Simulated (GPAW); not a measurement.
An input for GPAW 26.7.0 (KF (Carobbiite)):

```python
import json
import numpy as np
from gpaw.mpi import world
from gpaw.response.g0w0 import G0W0

gw = G0W0('full.gpw',
    filename='gw',
    kpts=[0],
    bands=(6, 10),
    ecut=105,
    nbands=93,
    integrate_gamma='WS',
    ppa=True,
    xc='rALDA',
    fxc_mode='GWG')
gw.calculate()
res = {mode: {k: v for k, v in r.items() if k != 'sigma_eskwn'}
       for mode, r in gw.all_results.items()}

if world.rank == 0:
    with open('result.json', 'w') as f:
        json.dump(res, f, default=lambda x: x.tolist())
```

```sh
mpirun -n 4 gpaw python run.py
```

The stored states that it reads are on a 6×6×6 mesh. The structure is cubic, space group Fm-3m (No. 225). Conventional cell: a = 5.344 Å, b = 5.344 Å, c = 5.344 Å, α = 90.00°, β = 90.00°, γ = 90.00°. Nearest to K lie 6 F at 2.67 Å. Nearest to F lie 6 K at 2.67 Å. Farther neighbours and most contacts between anions are not listed.

**Question.** How long will it take on 4 MPI ranks of Intel Xeon Platinum 8559C (Emerald Rapids), shared host, and how much memory?

It took 2.2 min; on shared hardware allow 67 s to 4.5 min. Peak host memory was 2.3 GiB.

The screening grows as filled bands × empty bands × pairs of k points, times the square of the screening basis for the matrix.

[Paths, hosts, dates, memory and timing lines, banners, echoed tables and standing remarks are left out of the program output.]

[Logs are printed without paths, hosts, clocks, repeated set-up lines and the standing remarks that a program may print on its own settings, such as how far it seeks lower states.]

[Runs of the session that timed out or met a known fault of the program may be left out.]

[Hosts, paths, dates, database ids (printed as entryN), source tags and the programs' standing remarks are cut or masked in the printed files.]
